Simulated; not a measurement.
# Fe_Al (0) in a 80-atom cell of Al2O3 (R-3c), part 2 of 2

Wanted: the geometry of Fe_Al at charge 0 in Al2O3 (R-3c), and the states that it brings. We take a cell of 80 host atoms with 1 Al taken out and 1 Fe put in.

Plane-wave PAW DFT, PBEsol; relaxation and single points of a defect supercell.

So far: Set-up; Relaxation, PBEsol.

## (3) Levels and charges at this geometry

Level of this step: plane-wave PAW DFT, PBEsol; single point of a neutral defect supercell on the structure relaxed with PBEsol; PAW set soft_1.

Defect states can disperse in a cell of this size, so the energy is taken again at a 2×2×2 shifted mesh, on the relaxed structure. This run also reports how far each state near the gap is spread, and the spin density at the nuclei.

The sampling is now a 2×2×2 shifted mesh.

File q0_M3.point/input.yaml:

```yaml
crystal:
  checkpoint: "../q0_M3.relax.run"
  host: checkpoint
basis:
  ecutwfc: 420
  xc_grid: 2
hamiltonian:
  xc: pbesol
  pseudopotentials: { kind: paw, paw: { folder: soft_1 }, xc_functional: pbe }
kpoints:
  mp_grid: { grid: [2, 2, 2], shift: [0.5, 0.5, 0.5] }
magnetization:
  spin_polarized: true
  initial_magnetization: 3
  spin_locking: { lock_magnetization: hard }
scf:
  occupations: { method: fermi_dirac, width: 0.01 }
  max_iter: 80
output:
  forces: true
  eigenvalues: true
  charged_corrections:
    epsilon: [3.29, 3.29, 3.26]
    static_epsilon: [9.66, 9.66, 11.75]
    defect_position: [0.426023, 0.426023, 0.426023]
  eigenstates: { localisation: true }
  populations: true
  efg: {}
checkpoint:
  read: "../q0_M3.relax.run"
  write: "../q0_M3.point.run"
  compress: false
  write_wavefunctions: false
  write_every: 100000
```

The run is started by

```sh
dft run input.yaml --threads 4 --pin off --max-ram 15073MiB --backend cpu --events-out ev --progress --plain --runs-dir out
```

Numbers of over 12 decimals in the logs are rounded to 6 here.

The program printed:

```text
[...]
crystal.checkpoint: the structure is that of <dir>, a `relax` run, at its step 9: its result, under pbesol at a charge of 0 e; 80 atoms read, 1 with a starting moment; crystal.structure_sha256 for this input is
[...]
Crystal: 80 atoms, lattice volume = 684.717 Å³
Basis set: ecut = 420 eV, 13355 PW (Γ), exchange–correlation on 144×144×144 points (8 copies of the dense FFT grid, shifted against one another)
Bands: 280, of which v1, the nominal top of the filled ones, is band 199 counted from 1 (198 counted from 0)
Symmetry: 1 space group operations
[...]
k-points: 4 of 8 (time reversal used)
[...]
Stability of the state it starts from, as read at its close in the collinear treatment: not read negative (Ritz values of 1 − χ₀K, real part plus size of imaginary part, from 0.44 to 0.73, by its mixing steps under no symmetry); [...]
Starting moments: Σ|m| = 3 μB on 1 of 80 sites; this step starts from the density that it was given
[...]
iter 1 solved again at ethr=1.85e-7 eV; its pass at ethr=3.10e-3 eV (dr2=7.33e-4 eV) is discarded
[...]
SCF iter   7: F=-47749.858663 eV  HF=-47749.858663 eV  |F-HF|=1.82e-8  |Δ(HF+E_count)|=   1.22e-7  Δρ=3.13e-6 (↑1.82e-6 ↓3.13e-6)  dr2=7.37e-8  dr2_m=1.41e-8  M=3.000 μB ∫|m|=3.134 μB  ethr=2.52e-11  ⟨swp⟩=9.4  Hψ=10546  notcnv=0
SCF 1 converged in 7 iterations: F = -47749.858663 eV  dr2 = 7.37e-8
[...]
SCF converged after 7 iterations
[...]
Magnetization: 3.0000 μB (200.0000 up, 197.0000 down)
Absolute magnetization: 3.1419 μB (∫|ρ↑−ρ↓|, with the PAW one-centre terms)
[...]
Per-site moments (μB) at R_I (Å): [(0.000183836, 0.765192), (2.384509, 0.783911), (4.516770779523623e-5, 0.766762), [... 77 left out ...]
Free energy (F): -47749.858663 eV
[...]
Internal energy: -47749.858663 eV  (E = F + TS)
E sigma→0 (E₀):  -47749.858663 eV
Fermi energy:    10.120982 (↑ 10.082747, ↓ 10.120987) eV
[...]
--- Forces (eV/Å), atoms counted from 1 ---
  atom   1  Al    -0.00039625     0.00023980     0.00274185
  atom   2  Fe    -0.01486221    -0.00440775    -0.01129795
  [... 15 atoms left out ...]
  atom  18  O      0.00244696     0.01273105    -0.00464226
  [... 1 atom left out ...]
  atom  20  O     -0.00261221     0.01213273     0.00439056
  [... 4 atoms left out ...]
  atom  25  O      0.01107642    -0.00368781     0.01262265
  atom  26  O      0.01130756    -0.00782217     0.00559247
  [... 6 atoms left out ...]
  atom  33  Al     0.00289228     0.00145133     0.01147583
  [... 13 atoms left out ...]
  atom  47  O     -0.00316399    -0.00731025     0.00126003
  [... 1 atom left out ...]
  atom  49  O     -0.00160358    -0.00457980     0.00312155
  [... 13 atoms left out ...]
  atom  63  Al    -0.00135547    -0.00162625     0.00931607
  [... 17 atoms left out ...]
  max |Σ_I F_I| component: 3.83e-5 eV/Å
--- PAW observables at the nuclei: V_zz in 10²¹ V/m², potentials from the cell's mean, atoms counted from 1 ---
  atom   1  Al V_zz =    +0.738723   η = 0.4007   by run symmetry: allowed
            electrostatic potential = -1231.522751 V   contact ρ = 10081.725050 e/Å³   contact ρ_s (e/Å³): all electrons +0.014064, valence +0.014436
  atom   2  Fe V_zz =    +7.385946   η = 0.3189   by run symmetry: allowed
[...]
atom  18  O  V_zz =    -5.050799   η = 0.5916   by run symmetry: allowed
[...]
atom  20  O  V_zz =    -5.568851   η = 0.8255   by run symmetry: allowed
[...]
atom  25  O  V_zz =    -3.927133   η = 0.4071   by run symmetry: allowed
[...]
atom  26  O  V_zz =    +4.816365   η = 0.6236   by run symmetry: allowed
[...]
atom  33  Al V_zz =    +0.464227   η = 0.4885   by run symmetry: allowed
[...]
atom  47  O  V_zz =    +4.067398   η = 0.9406   by run symmetry: allowed
[...]
atom  49  O  V_zz =    -3.489472   η = 0.5411   by run symmetry: allowed
[...]
atom  63  Al V_zz =    +0.456100   η = 0.2476   by run symmetry: allowed
[...]
--- Band table (eV; the first three rows and the last of 8) ---
[...]
[... further k-points left out ...]
--- Löwdin populations: 80 sites ---
  site symbol       q [e]    m [muB]
     0     Al      1.7772     0.0018
     1     Fe     14.6129     2.6216
  [... 15 atoms left out ...]
    17      O      6.7464     0.0040
  [... 1 atom left out ...]
    19      O      6.7406     0.0150
  [... 4 atoms left out ...]
    24      O      6.7997     0.1077
    25      O      6.7354     0.0284
  [... 6 atoms left out ...]
    32     Al      1.7685     0.0009
  [... 13 atoms left out ...]
    46      O      6.7377     0.0100
  [... 1 atom left out ...]
    48      O      6.7926     0.1621
  [... 13 atoms left out ...]
    62     Al      1.7681     0.0009
  [... 17 atoms left out ...]
  spilling = 0.007703 (of n_electrons = 397.000000)
```

It took 2.4 min on 4 threads of Arm Neoverse V1, shared host; peak memory 4.1 GiB; 9.1 min of CPU time.

Under PBEsol at a 2×2×2 shifted mesh the largest force component on this structure is 0.02 eV/Å.

From eigenstates.tsv, first k-point; energies on the run's zero. The participation number counts the atoms that a state is spread over, of 80; bands count from 0.

```csv
spin,band,energy (eV),occupation,participation,largest share on,share
down,191,7.386,1.00,44.4,O25,0.04
down,192,7.398,1.00,44.5,O35,0.04
down,193,7.455,1.00,26.1,O25,0.14
down,194,7.578,1.00,51.6,O76,0.03
down,195,7.617,1.00,40.9,O25,0.07
down,196,9.920,1.00,1.5,Fe2,0.81
down,197,10.320,0.00,1.4,Fe2,0.83
down,198,10.379,0.00,1.5,Fe2,0.82
down,199,11.969,0.00,2.0,Fe2,0.70
down,200,11.987,0.00,1.9,Fe2,0.71
down,201,14.024,0.00,79.3,O7,0.01
up,194,7.553,1.00,47.6,O20,0.04
up,195,7.585,1.00,50.6,O25,0.03
up,196,7.758,1.00,5.2,Fe2,0.41
up,197,7.795,1.00,3.8,Fe2,0.49
up,198,8.504,1.00,2.0,Fe2,0.70
up,199,9.782,1.00,3.1,Fe2,0.53
up,200,10.398,0.00,2.7,Fe2,0.58
up,201,14.011,0.00,79.4,O50,0.01
up,202,15.489,0.00,78.7,O50,0.02
up,203,16.542,0.00,70.8,Al42,0.02
up,204,16.646,0.00,67.3,O50,0.03
```

Under PBEsol at the first k-point of a 2×2×2 shifted mesh, the highest filled state is spin down, spread over 2 of 80 atoms, and the lowest empty one, 0.40 eV above it, is spin down, spread over 1 of 80 atoms.

Valence electrons by atom (Löwdin), nearest atoms first, with the excess over far atoms of the same element, which can also hold differences between inequivalent host sites (the log counts sites from 0):

```csv
atom,distance from the centre (Å),electrons,excess
Fe2,0.04,14.613,-
O20,1.88,6.741,-0.033
O26,1.89,6.735,-0.038
O49,1.97,6.793,0.019
O47,1.99,6.738,-0.036
O18,1.99,6.746,-0.027
O25,2.08,6.800,0.026
Al1,2.66,1.777,0.031
```

The largest moments in the atoms' spheres: Fe2 2.38, O49 0.12, O25 0.08, O26 0.02, O20 0.01, O47 0.00 μB.

Contact couplings A = (2/3) μ0 ge μB gN μN ρs / (2S h), for each element's most abundant magnetic isotope:

```csv
atom,isotope,distance from the centre (Å),contact spin density (e/Å³),A (MHz)
O49,17O,1.97,0.656,-19.6
Fe2,57Fe,0.04,-2.60,-18.6
O25,17O,2.08,0.585,-17.5
O47,17O,1.99,0.162,-4.8
O18,17O,1.99,0.154,-4.6
O26,17O,1.89,0.126,-3.8
O20,17O,1.88,0.125,-3.8
Al53,27Al,2.81,0.0595,3.4
Al54,27Al,3.53,0.0570,3.3
Al64,27Al,3.51,0.0498,2.9
```

## (4) What came out

| Item | Value |
| --- | --- |
| charge | 0 |
| total moment | 3.00 μB, locked in the input |
| energy over the lowest state of this charge, uncorrected | 0.38 eV |
| energy gained in the first finished relaxation of this state as set up | 1.85 eV, from the randomly displaced start |
| largest displacement from the ideal sites | 0.12 Å |
| neighbours of Fe2 | O 1.90, O 1.92, O 1.95, O 1.96, O 1.98, O 2.10 Å |
| move of Fe2 off its site | 0.03 Å |
| highest filled state at the first k-point | spin down, spread over 2 of 80 atoms |
| lowest empty state at the first k-point | 0.40 eV above it, spin down, spread over 1 of 80 atoms |
| largest moment in an atom's sphere | 2.38 μB on Fe2 |
| largest contact hyperfine coupling | -19.6 MHz (17O, O49) |

In words: At charge 0 the cell relaxes by 1.85 eV from its start (a figure that depends in part on that start) in its first finished relaxation; after the last one (PBEsol) atoms stand up to 0.12 Å from the ideal sites; at the first k-point the highest filled state is spread over 2 of 80 atoms and the lowest empty one lies 0.40 eV above it. place-levels (PBEsol) holds charge 0 at 1 μB (lowest), 5 μB (0.03 eV over the lowest) and 3 μB (0.38 eV over the lowest), and puts (+1/0) at 1.63 eV and (0/−1) at 3.45 eV above the valence top, with a gap of 6.04 eV. Another run of this charge, with another spin or start, lies 0.38 eV lower under PBEsol at a 2×2×2 shifted mesh, so this is not the ground state. The energy fell by 1.850 eV from the randomly displaced start; against the sites as typed, O25 ends farthest off, by 0.12 Å, once the mean shift is taken out. Keep in mind: PBEsol makes the gap too small and tends to spread out bound carriers.

[Logs are printed without paths, hosts, clocks, repeated set-up lines and the standing remarks that a program may print on its own settings, such as how far it seeks lower states.]

[Hosts, paths, dates, database ids (printed as entryN), source tags and the programs' standing remarks are cut or masked in the printed files.]

[A defect's name tells the site on which it was built; relaxed atoms can leave that site.]

[For some hosts the program warned that the k-mesh of the response run may be too coarse for force constants and the static dielectric constant; such warnings are not shown here.]
